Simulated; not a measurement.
**From LDA to G0W0: CaSnO3 (Megawite)**

Aim: the quasiparticle gap of CaSnO3 (Megawite), starting from LDA.

Main program and level: unnamed code; LDA, then G0W0 on it, plane waves, PAW.

## Step 1: Starting point

Symmetry: Pnma, No. 62, orthorhombic system. Conventional cell: a = 5.681 Å, b = 7.906 Å, c = 5.532 Å, α = 90.00°, β = 90.00°, γ = 90.00°. Ca has 8 O at 2.34 to 2.79 Å nearest. Nearest to Sn lie 6 O at 2.06 Å. Nearest to O lie 2 Sn at 2.06 Å and 2 Ca at 2.34 to 2.41 Å. O has 2 Sn at 2.06 Å and 3 Ca at 2.36 to 2.79 Å nearest. Farther neighbours and most contacts between anions are not listed.

The cell and positions come from the Crystallography Open Database and are kept as given unless a step says otherwise. The default PAW set here is soft_2. Its files were made with PBE.

## Step 2: Bands along the symmetry lines

Levels along a band path and on the mesh show where this functional puts the band edges.

This step: DFT, LDA, plane waves, PAW.

Input file input.yaml:

```yaml
crystal:
  lattice:
    - [5.681, 0.0, 0.0]
    - [0.0, 7.906, 0.0]
    - [0.0, 0.0, 5.532]
  atoms:
    - { symbol: Ca, position: [0.0509, 0.25, 0.9869] }
    - { symbol: Ca, position: [0.9491, 0.75, 0.0131] }
    - { symbol: Ca, position: [0.4491, 0.75, 0.4869] }
    - { symbol: Ca, position: [0.5509, 0.25, 0.5131] }
    - { symbol: Sn, position: [0.5, 0.0, 0.0] }
    - { symbol: Sn, position: [0.5, 0.5, 0.0] }
    - { symbol: Sn, position: [0.0, 0.0, 0.5] }
    - { symbol: Sn, position: [0.0, 0.5, 0.5] }
    - { symbol: O, position: [0.4615, 0.25, 0.0994] }
    - { symbol: O, position: [0.5385, 0.75, 0.9006] }
    - { symbol: O, position: [0.0385, 0.75, 0.5994] }
    - { symbol: O, position: [0.9615, 0.25, 0.4006] }
    - { symbol: O, position: [0.2981, 0.0514, 0.6992] }
    - { symbol: O, position: [0.7019, 0.5514, 0.3008] }
    - { symbol: O, position: [0.2019, 0.9486, 0.1992] }
    - { symbol: O, position: [0.7981, 0.4486, 0.8008] }
    - { symbol: O, position: [0.7019, 0.9486, 0.3008] }
    - { symbol: O, position: [0.2981, 0.4486, 0.6992] }
    - { symbol: O, position: [0.7981, 0.0514, 0.8008] }
    - { symbol: O, position: [0.2019, 0.5514, 0.1992] }
kpoints:
  mp_grid: { grid: [4, 4, 4] }
  band_path:
    path:
      - [[0.0, 0.0, 0.0], [0.5, 0.0, 0.0], [0.5, 0.5, 0.0], [0.0, 0.5, 0.0], [0.0, 0.0, 0.0], [0.0, 0.0, 0.5], [0.5, 0.0, 0.5], [0.5, 0.5, 0.5], [0.0, 0.5, 0.5], [0.0, 0.0, 0.5]]
      - [[0.5, 0.0, 0.0], [0.5, 0.0, 0.5]]
      - [[0.0, 0.5, 0.0], [0.0, 0.5, 0.5]]
      - [[0.5, 0.5, 0.0], [0.5, 0.5, 0.5]]
    npoints: 10
hamiltonian:
  xc: lda
scf:
  occupations: { method: fermi_dirac, width: 0.02 }
  n_extra_bands: 10
output:
  eigenvalues: true
```

Command:

```bash
$ dft run input.yaml --threads 24 --pin off --max-ram 82944MiB --backend cuda --events-out ev --progress --plain --runs-dir out --devices 1 --max-vram 78GiB
```

Numbers of over 12 decimals in the logs are rounded to 6 here.

The program printed:

```text
scf.n_extra_bands = 10 over 84 filled bands (N_el = 168.0): the run solves 94 bands
GPUs: using 1 of 1 available (devices: 1).
Engine: dft, aarch64-unknown-linux-gnu
Pseudopotentials: kind: paw
Pseudopotential: Ca, paw, valence charge 10, recommended cutoff 420 eV (normal), Ca.paw
Pseudopotential: Sn, paw, valence charge 14, recommended cutoff 420 eV (normal), Sn.paw
Pseudopotential: O, paw, valence charge 6, recommended cutoff 420 eV (normal), O.paw
Functional definition: SPW92
  exchange = slater_x
  correlation = pw_c
device memory: the entry about to start is reckoned to put 6.5 GiB on a device that reports 169.9 GiB free (of which the cap on the GPU budget leaves the run 78.0 GiB)
GPU FFT provider: cuFFT
GPU libraries: cuBLAS 13.8.1, cuFFT 12.4.0, cuSOLVER 12.3.2
GPU matrix products: emulated (plane waves: as basis.precision tells), large ones in fixed point in workspaces of 1.00 GiB
Crystal: 20 atoms, lattice volume = 248.464 Å³
Basis set: ecut = 420 eV, 4871 PW (Γ)
Bands: 94, of which v1, the nominal top of the filled ones, is band 84 counted from 1 (83 counted from 0)
Symmetry: 8 space group operations
Space group: Pnma (ITA 62), of the structure as read, at distance tolerance 6.3e-5 Å
k-points: 27 of 64
Non-local potential: Ca, projectors of the file, l = 0: 3, l = 1: 2, l = 2: 2
Non-local potential: Sn, projectors of the file, l = 0: 2, l = 1: 2, l = 2: 2, l = 3: 2
Non-local potential: O, projectors of the file, l = 0: 2, l = 1: 2, l = 2: 1
PAW form: soft (Blöchl's): semilocal exchange-correlation on the pseudo side does not see the compensation charge
PAW frozen core: Ca, regenerated for the run's functional, and the local potential with it (the file was generated under x = pbe(κ = 0.804, μ = 0.219515), c = pbe(β = 0.066725))
PAW frozen core: Sn, regenerated for the run's functional, and the local potential with it (the file was generated under x = pbe(κ = 0.804, μ = 0.219515), c = pbe(β = 0.066725))
PAW frozen core: O, regenerated for the run's functional, and the local potential with it (the file was generated under x = pbe(κ = 0.804, μ = 0.219515), c = pbe(β = 0.066725))
PAW one-centre angular grid: Ca, 110 points (default); XC on 64 Gauss nodes
PAW one-centre angular grid: Sn, 590 points (default); XC on 64 Gauss nodes
PAW one-centre angular grid: O, 110 points (default); XC on 64 Gauss nodes
Initial density: superposition of atomic densities (neutral atoms: chi_scale 0, normalization atom), corrected by the library's trained network
Initial wavefunctions: pseudopotential atomic-orbital guess
GPU buffer pool allocated for 86400 grid points (all kernels)
GPU transforms: local potential and band sums: pruned to the plane-wave sphere, on 40×54×40
Functional: x = slater, c = lda
SCF iter   1: F=—  HF=-37288.928347 eV  |F-HF|=—  |Δ(HF+E_count)|=         —  Δρ=1.81e-2  dr2=7.05e-1  ethr=1.77e-3  ⟨swp⟩=11.2  Hψ=13628  notcnv=0
preconditioner: auto → Resta (q_TF=auto, 2.556 Å⁻¹)  ε∞=4.0  [insulator: Δε(μ)=2.417 eV  Ē_g=17.132 eV  σ=0.020 eV  W_gap=1.00  n_scr=66 (ndim 8)  ℏωp=29.8 eV  f_vac=0.004  D(μ)=0.00/eV (n_scr^D=0)  ε∞_Penn≈4.0]
SCF iter   2: F=—  HF=-37288.740434 eV  |F-HF|=—  |Δ(HF+E_count)|=   1.88e-1  Δρ=5.07e-3  dr2=2.39e-2  ethr=4.19e-4  ⟨swp⟩=2.9  Hψ=4281  notcnv=0  defer=162
SCF iter   3: F=—  HF=-37288.733168 eV  |F-HF|=—  |Δ(HF+E_count)|=   7.27e-3  Δρ=2.24e-3  dr2=6.20e-3  ethr=1.42e-5  ⟨swp⟩=2.0  Hψ=4488  notcnv=0  defer=162
SCF iter   4: F=—  HF=-37288.731582 eV  |F-HF|=—  |Δ(HF+E_count)|=   1.59e-3  Δρ=3.49e-4  dr2=2.72e-4  ethr=3.69e-6  ⟨swp⟩=2.7  Hψ=4444  notcnv=0  defer=162
SCF iter   5: F=—  HF=-37288.730543 eV  |F-HF|=—  |Δ(HF+E_count)|=   1.04e-3  Δρ=8.69e-5  dr2=1.38e-5  ethr=1.62e-7  ⟨swp⟩=2.0  Hψ=3411  notcnv=0  defer=162
SCF iter   6: F=—  HF=-37288.730972 eV  |F-HF|=—  |Δ(HF+E_count)|=   4.29e-4  Δρ=7.82e-5  dr2=1.27e-5  ethr=8.19e-9  ⟨swp⟩=2.1  Hψ=3833  notcnv=0  defer=162
SCF iter   7: F=—  HF=-37288.730969 eV  |F-HF|=—  |Δ(HF+E_count)|=   2.63e-6  Δρ=1.16e-5  dr2=3.01e-7  ethr=7.57e-9  ⟨swp⟩=2.0  Hψ=3480  notcnv=0  defer=162
SCF iter   8: F=-37288.730969 eV  HF=-37288.730969 eV  |F-HF|=2.22e-8  |Δ(HF+E_count)|=   4.52e-8  Δρ=3.60e-6  dr2=2.85e-8  ethr=5.95e-11  ⟨swp⟩=10.5  Hψ=9268  notcnv=0
SCF 1 converged in 8 iterations: F = -37288.730969 eV  dr2 = 2.85e-8
  greatest PAW one-centre occupation: 0.997 electrons in one spin orbital (limit 2), on the Sn atom at site 6 (counted from 0), in its partial waves of l = 2
device memory: the entry about to start is reckoned to put 26.0 GiB on a device that reports 169.2 GiB free (of which the cap on the GPU budget leaves the run 78.0 GiB)
NSCF: frozen V_eff on 124 k-points, pencils in batches of 32, up to order 416
SCF converged after 8 iterations
Free energy (F): -37288.730969 eV
Harris-Foulkes:  -37288.730969 eV  (|F-HF|=2.22e-8)
Internal energy: -37288.730969 eV  (E = F + TS)
E sigma→0 (E₀):  -37288.730969 eV
Fermi energy:    9.611868 eV
--- Per-component energies (eV) ---
  E_band       = -635.277145
  E_kinetic    = 3973.303816
  E_local      = -9205.445265  (includes V_loc(G=0)·N_el)
  E_nonlocal   = 767.375139
  E_hartree    = 4109.362596
  E_xc         = -2922.931330
  E_vxc        = -2192.276355  (∫ρ·V_xc dr)
  E_paw        = -21056.323540  (= ΣΔE_a)
  E_vpaw       = -2196.984613  (= ΣTr[D̂ρ^β])
  E_aug_tail   = 0.030014  (compensation charges beyond the density's cutoff)
  E_ewald      = -12958.097713
  E_core_change = 3.995314  (= ΣΔE_core)
  E_smearing   = -0.000000  (= −TS)
  E_closure    = -0.000000  (closes the sum)
  Σ components = -37288.730969   (vs F -37288.730969, Δ=0.00e0)
--- Band table (eV; the first three rows and the last of 27) ---
  k-point 0: bands = [... 80 lower, 8.0694, 8.0961, 8.1213, 8.2269, 10.8638, 13.4161, 14.5897, 14.6080, ... 6 higher]
  k-point 1: bands = [... 80 lower, 8.0815, 8.0939, 8.1715, 8.2119, 11.4547, 13.6388, 14.0716, 14.7068, ... 6 higher]
  k-point 2: bands = [... 80 lower, 8.0121, 8.0121, 8.2068, 8.2068, 12.7130, 12.7130, 14.4080, 14.4080, ... 6 higher]
  k-point 26: bands = [... 80 lower, 8.1634, 8.1634, 8.1634, 8.1634, 14.1222, 14.1222, 14.1222, 14.1222, ... 6 higher]
```

Run time: 3.2 s. Hardware: 1 × NVIDIA GB200 (shared by 2 runs) with 24 threads of Arm Neoverse V2, shared host; peak memory 1.2 GiB.

Numbers from this step:

```yaml
filled_bands: 84
gap: 2.525 eV
valence_top_at: U
conduction_bottom_at: Γ
least_direct_gap: 2.637 eV
```

Over mesh and path the gap is 2.525 eV, from k = (0.500, 0.000, 0.500) to k = Γ. The least direct gap found is 2.637 eV, at k = Γ.

Electronic bands along the path, in eV, zero at the top of the highest nominally filled band:

```
    point  band 81  band 82  band 83  band 84  band 85  band 86  band 87  band 88
        Γ    -0.27    -0.24    -0.22    -0.11     2.52     5.08     6.25     6.27
  halfway    -0.27    -0.25    -0.22    -0.21     3.17     5.43     5.90     6.40
        X    -0.27    -0.27    -0.24    -0.24     4.48     4.48     6.18     6.18
  halfway    -0.28    -0.28    -0.22    -0.22     4.62     4.62     5.70     5.70
        S    -0.23    -0.23    -0.23    -0.23     5.06     5.06     5.06     5.06
  halfway    -0.24    -0.24    -0.21    -0.21     4.05     4.05     6.13     6.13
        Y    -0.20    -0.20    -0.19    -0.19     3.60     3.60     6.52     6.52
  halfway    -0.34    -0.20    -0.14    -0.14     2.85     4.53     6.37     6.40
        Γ    -0.27    -0.24    -0.22    -0.11     2.52     5.08     6.25     6.27
  halfway    -0.26    -0.25    -0.17    -0.13     3.12     5.30     5.73     6.37
        Z    -0.33    -0.33    -0.13    -0.13     4.37     4.37     6.07     6.07
  halfway    -0.30    -0.30    -0.10    -0.10     4.76     4.76     6.43     6.43
        U    -0.26    -0.26     0.00     0.00     5.19     5.19     6.83     6.83
  halfway    -0.37    -0.37    -0.04    -0.04     5.35     5.35     6.39     6.39
        R    -0.18    -0.18    -0.18    -0.18     5.78     5.78     5.78     5.78
  halfway    -0.18    -0.18    -0.17    -0.17     5.35     5.35     5.39     5.39
        T    -0.22    -0.22    -0.17    -0.17     4.93     4.93     5.06     5.06
  halfway    -0.26    -0.26    -0.15    -0.15     4.53     4.53     5.64     5.64
        Z    -0.33    -0.33    -0.13    -0.13     4.37     4.37     6.07     6.07
jump to X    -0.27    -0.27    -0.24    -0.24     4.48     4.48     6.18     6.18
  halfway    -0.27    -0.27    -0.13    -0.13     4.81     4.81     6.38     6.38
        U    -0.26    -0.26     0.00     0.00     5.19     5.19     6.83     6.83
jump to Y    -0.20    -0.20    -0.19    -0.19     3.60     3.60     6.52     6.52
  halfway    -0.22    -0.22    -0.18    -0.18     3.98     3.98     6.16     6.16
        T    -0.22    -0.22    -0.17    -0.17     4.93     4.93     5.06     5.06
jump to S    -0.23    -0.23    -0.23    -0.23     5.06     5.06     5.06     5.06
```

## Step 3: One-shot GW

G0W0 replaces the xc potential by a self-energy built once from the orbitals of the start. Levels are corrected in the window of bands that the input names, at points of the mesh.

This step: G0W0 on LDA, plane waves, PAW.

input.yaml, the sections that differ from step 2:

```yaml
kpoints:
  mp_grid: { grid: [2, 2, 2] }
scf:
  occupations: { method: fixed }
gw:
  n_empty_bands: 934
  ecut_chi: 140.0
  qp_bands: [v4, c4]
  qp_kpoints: band_edges
  screening: { model: contour_deformation }
# crystal, hamiltonian: as in step 2
# output: removed
```

The program printed:

```text
GPUs: using 1 of 1 available (devices: 1).
[...]
Crystal: 20 atoms, lattice volume = 248.464 Å³
Basis set: ecut = 420 eV, 4871 PW (Γ)
Bands: 104, of which v1, the nominal top of the filled ones, is band 84 counted from 1 (83 counted from 0)
Symmetry: 8 space group operations
[...]
k-points: 8
[...]
SCF iter   1: F=—  HF=-37288.880539 eV  |F-HF|=—  |Δ(HF+E_count)|=         —  Δρ=1.80e-2  dr2=6.89e-1  ethr=1.77e-3  ⟨swp⟩=4.6  Hψ=2919  notcnv=0  defer=138
[...]
SCF iter   8: F=-37288.688147 eV  HF=-37288.688148 eV  |F-HF|=5.85e-8  |Δ(HF+E_count)|=   1.28e-8  Δρ=5.56e-6  dr2=6.57e-8  ethr=5.95e-11  ⟨swp⟩=3.0  Hψ=1764  notcnv=0
SCF 1 converged in 8 iterations: F = -37288.688147 eV  dr2 = 6.57e-8
[...]
NSCF: frozen V_eff on 8 k-points
[...]
SCF converged after 8 iterations
[...]
0    88     14.6077    -8.9204    -4.9083   -15.5367  0.8102    16.3650    16.3157  root
     1    81      8.0150   -26.0567     4.5303   -20.8902  0.7475     7.3718     7.3789  root
     1    82      8.0150   -26.0567     4.5303   -20.8902  0.7475     7.3718     7.3789  root
     1    83      8.2107   -25.9489     4.7583   -20.4838  0.7460     7.4950     7.5039  root
     1    84      8.2107   -25.9489     4.7583   -20.4838  0.7460     7.4950     7.5039  root
     1    85     12.7145   -14.6396    -3.9937   -19.8827  0.7990    13.9820    13.9639  root
     1    86     12.7145   -14.6396    -3.9937   -19.8827  0.7990    13.9820    13.9639  root
     1    87     14.4087   -13.9277    -4.6659   -19.9859  0.7888    15.8401    15.8011  root
     1    88     14.4087   -13.9277    -4.6659   -19.9859  0.7888    15.8401    15.8011  root
     2    81      8.1448   -25.7422     4.7671   -20.2779  0.7452     7.4388     7.4476  root
     2    82      8.1448   -25.7422     4.7671   -20.2779  0.7452     7.4388     7.4476  root
     2    83      8.1533   -25.8241     4.6165   -20.5307  0.7476     7.4683     7.4765  root
     2    84      8.1533   -25.8241     4.6165   -20.5307  0.7476     7.4683     7.4765  root
     2    85     11.9347   -15.2179    -3.5685   -19.9333  0.7987    13.0972    13.0816  root
     2    86     11.9347   -15.2179    -3.5685   -19.9333  0.7987    13.0972    13.0816  root
     2    87     14.8571    -8.7482    -4.9179   -15.3243  0.8107    16.5592    16.5153  root
     2    88     14.8571    -8.7482    -4.9179   -15.3243  0.8107    16.5592    16.5153  root
     3    81      8.1260   -25.8987     4.5613   -20.6837  0.7475     7.4649     7.4723  root
     3    82      8.1260   -25.8987     4.5613   -20.6837  0.7475     7.4649     7.4723  root
     3    83      8.1675   -25.8985     4.7769   -20.4111  0.7462     7.4481     7.4571  root
     3    84      8.1675   -25.8985     4.7769   -20.4111  0.7462     7.4481     7.4571  root
     3    85     13.2671   -14.0617    -4.2778   -19.6433  0.7973    14.5912    14.5709  root
     3    86     13.2671   -14.0617    -4.2778   -19.6433  0.7973    14.5912    14.5709  root
     3    87     13.4019   -14.2955    -4.3058   -19.9125  0.7974    14.7397    14.7131  root
     3    88     13.4019   -14.2955    -4.3058   -19.9125  0.7974    14.7397    14.7131  root
     4    81      8.0765   -26.2175     4.5046   -21.0696  0.7489     7.4262     7.4332  root
     4    82      8.0765   -26.2175     4.5046   -21.0696  0.7489     7.4262     7.4332  root
     4    83      8.0959   -25.8598     4.7744   -20.3792  0.7450     7.3807     7.3898  root
     4    84      8.0959   -25.8598     4.7744   -20.3792  0.7450     7.3807     7.3898  root
     4    85     12.8200   -14.7683    -3.9288   -19.9421  0.7964    14.0828    14.0651  root
     4    86     12.8200   -14.7683    -3.9288   -19.9421  0.7964    14.0828    14.0651  root
     4    87     14.5151   -13.7153    -4.7448   -19.9179  0.7885    16.0155    15.9729  root
     4    88     14.5151   -13.7153    -4.7448   -19.9179  0.7885    16.0155    15.9729  root
     5    81      8.0830   -26.5311     4.2288   -21.7124  0.7540     7.4876     7.4930  root
     5    82      8.0830   -26.5311     4.2288   -21.7124  0.7540     7.4876     7.4930  root
     5    83      8.3408   -26.1392     4.6258   -20.8492  0.7477     7.6690     7.6766  root
     5    84      8.3408   -26.1392     4.6258   -20.8492  0.7477     7.6690     7.6766  root
     5    85     13.5299   -15.2839    -4.1948   -20.8289  0.7949    14.9122    14.8801  root
     5    86     13.5299   -15.2839    -4.1948   -20.8289  0.7949    14.9122    14.8801  root
     5    87     15.1728    -8.5594    -4.9602   -15.2629  0.8068    16.9687    16.9162  root
[...]
6    85     13.3959   -14.1017    -4.2379   -19.6519  0.7969    14.7339    14.7082  root
     6    86     13.3959   -14.1017    -4.2379   -19.6519  0.7969    14.7339    14.7082  root
     6    87     13.3959   -14.1017    -4.2379   -19.6519  0.7969    14.7339    14.7082  root
     6    88     13.3959   -14.1017    -4.2379   -19.6519  0.7969    14.7339    14.7082  root
     7    81      8.1658   -26.0038     4.6386   -20.6913  0.7468     7.4838     7.4919  root
     7    82      8.1658   -26.0038     4.6386   -20.6913  0.7468     7.4838     7.4919  root
     7    83      8.1658   -26.0038     4.6386   -20.6913  0.7468     7.4838     7.4919  root
     7    84      8.1658   -26.0038     4.6386   -20.6913  0.7468     7.4838     7.4919  root
     7    85     14.1247   -14.7307    -4.4647   -20.6067  0.7859    15.5629    15.5360  root
     7    86     14.1247   -14.7307    -4.4647   -20.6067  0.7859    15.5629    15.5360  root
     7    87     14.1247   -14.7307    -4.4647   -20.6067  0.7859    15.5629    15.5360  root
     7    88     14.1247   -14.7307    -4.4647   -20.6067  0.7859    15.5629    15.5360  root
```

Run time: 11 s. Hardware: 1 × NVIDIA GB200 (shared by 2 runs) with 24 threads; peak memory 2.9 GiB.

This step gave:

```
bands summed                                    : 1018
RPA ε∞ on this mesh (eigenvalues)               : 4.365, 4.366, 4.555
plane waves in the screening matrix             : 943
q-points in the mesh                            : 8
G0W0 gap over the corrected points              : 4.135 eV
k of the valence top                            : -0.5, 0, -0.5
k of the conduction bottom                      : 0, 0, 0
starting gap on the mesh                        : 2.523 eV
Z at the valence top                            : 0.7477
Z at the conduction bottom                      : 0.7998
least direct G0W0 gap over the corrected points : 4.228 eV
```

Over all 8 irreducible mesh points the G0W0 gap is 4.135 eV, from k = (-0.500, 0.000, -0.500) to k = Γ. The LDA gap of this run on the mesh is 2.523 eV. The two states that bound the G0W0 gap lie that far apart at the start, so the correction of the gap is 4.135 − 2.523 = +1.612 eV. The start of this run differs from the step before in mesh (4×4×4 and 2×2×2).

Labels follow the order of the start: v1 is the top filled band, c1 the lowest empty one; levels that stay degenerate share a row, the window can cut a multiplet, doubted levels are not marked in this list, bands outside the window were not corrected, and the list may be a part of the corrected levels. Levels before and after the correction, in eV, zero at the valence-band top of each column:

```csv
,conduction bottom,valence top
Kohn-Sham,2.52,0.00
G0W0,4.13,0.00
```

|  | level | occupation | energy (eV) |
| --- | --- | --- | --- |
| Kohn-Sham | Γ v3 | 2 | -0.242 |
| Kohn-Sham | Γ v2 | 2 | -0.215 |
| Kohn-Sham | Γ v1 | 2 | -0.109 |
| Kohn-Sham | Γ c1 | 0 | 2.523 |
| Kohn-Sham | Γ c2 | 0 | 5.075 |
| Kohn-Sham | Γ c3 | 0 | 6.250 |
| Kohn-Sham | (-0.5 0 -0.5) v3 | 2 | -0.258 |
| Kohn-Sham | (-0.5 0 -0.5) v2-v1 | 2 | 0.000 |
| Kohn-Sham | (-0.5 0 -0.5) c1-c2 | 0 | 5.189 |
| Kohn-Sham | (-0.5 0 -0.5) c3 | 0 | 6.832 |
| G0W0 | Γ v3 | 2 | -0.217 |
| G0W0 | Γ v2 | 2 | -0.239 |
| G0W0 | Γ v1 | 2 | -0.093 |
| G0W0 | Γ c1 | 0 | 4.135 |
| G0W0 | Γ c2 | 0 | 7.090 |
| G0W0 | Γ c3 | 0 | 8.559 |
| G0W0 | (-0.5 0 -0.5) v3 | 2 | -0.184 |
| G0W0 | (-0.5 0 -0.5) v2-v1 | 2 | 0.000 |
| G0W0 | (-0.5 0 -0.5) c1-c2 | 0 | 7.204 |
| G0W0 | (-0.5 0 -0.5) c3 | 0 | 9.240 |

The parts of the quasiparticle energy for the two states that bound the G0W0 gap, in eV on the run's own scale (QP = start + Σx + Σc − Vxc, with Σc at the quasiparticle energy):

| edge | k | band | start | Σx | Σc | Vxc | Z | QP |
| --- | --- | --- | --- | --- | --- | --- | --- | --- |
| valence top | (-0.500, 0.000, -0.500) | 83 | 8.341 | −26.139 | 4.626 | −20.849 | 0.748 | 7.677 |
| conduction bottom | Γ | 85 | 10.864 | −15.485 | −2.976 | −19.409 | 0.800 | 11.811 |

(Part 1 of 2 ends here.)

[Paths, hosts, dates, memory and timing lines, banners, echoed tables and standing remarks are left out of the program output.]

[Logs are printed without paths, hosts, clocks, repeated set-up lines and the standing remarks that a program may print on its own settings, such as how far it seeks lower states.]

[Runs of the session that timed out or met a known fault of the program may be left out.]

[Cells called generated may have been cut or substituted from an entry of the Crystallography Open Database or the Materials Project.]

[Hosts, paths, dates, database ids (printed as entryN), source tags and the programs' standing remarks are cut or masked in the printed files.]

[Where an RPA ε∞ is given, it is that of the G0W0 mesh and is not shown converged in it. Names of k-points follow the symmetry that the program found, which can be lower than the space group named. Band edges on a path are those of the sampled points; other points can move an edge, and change direct to indirect where valleys lie close.]

[Hybrid gaps are those of their k-mesh and are not shown converged in it.]
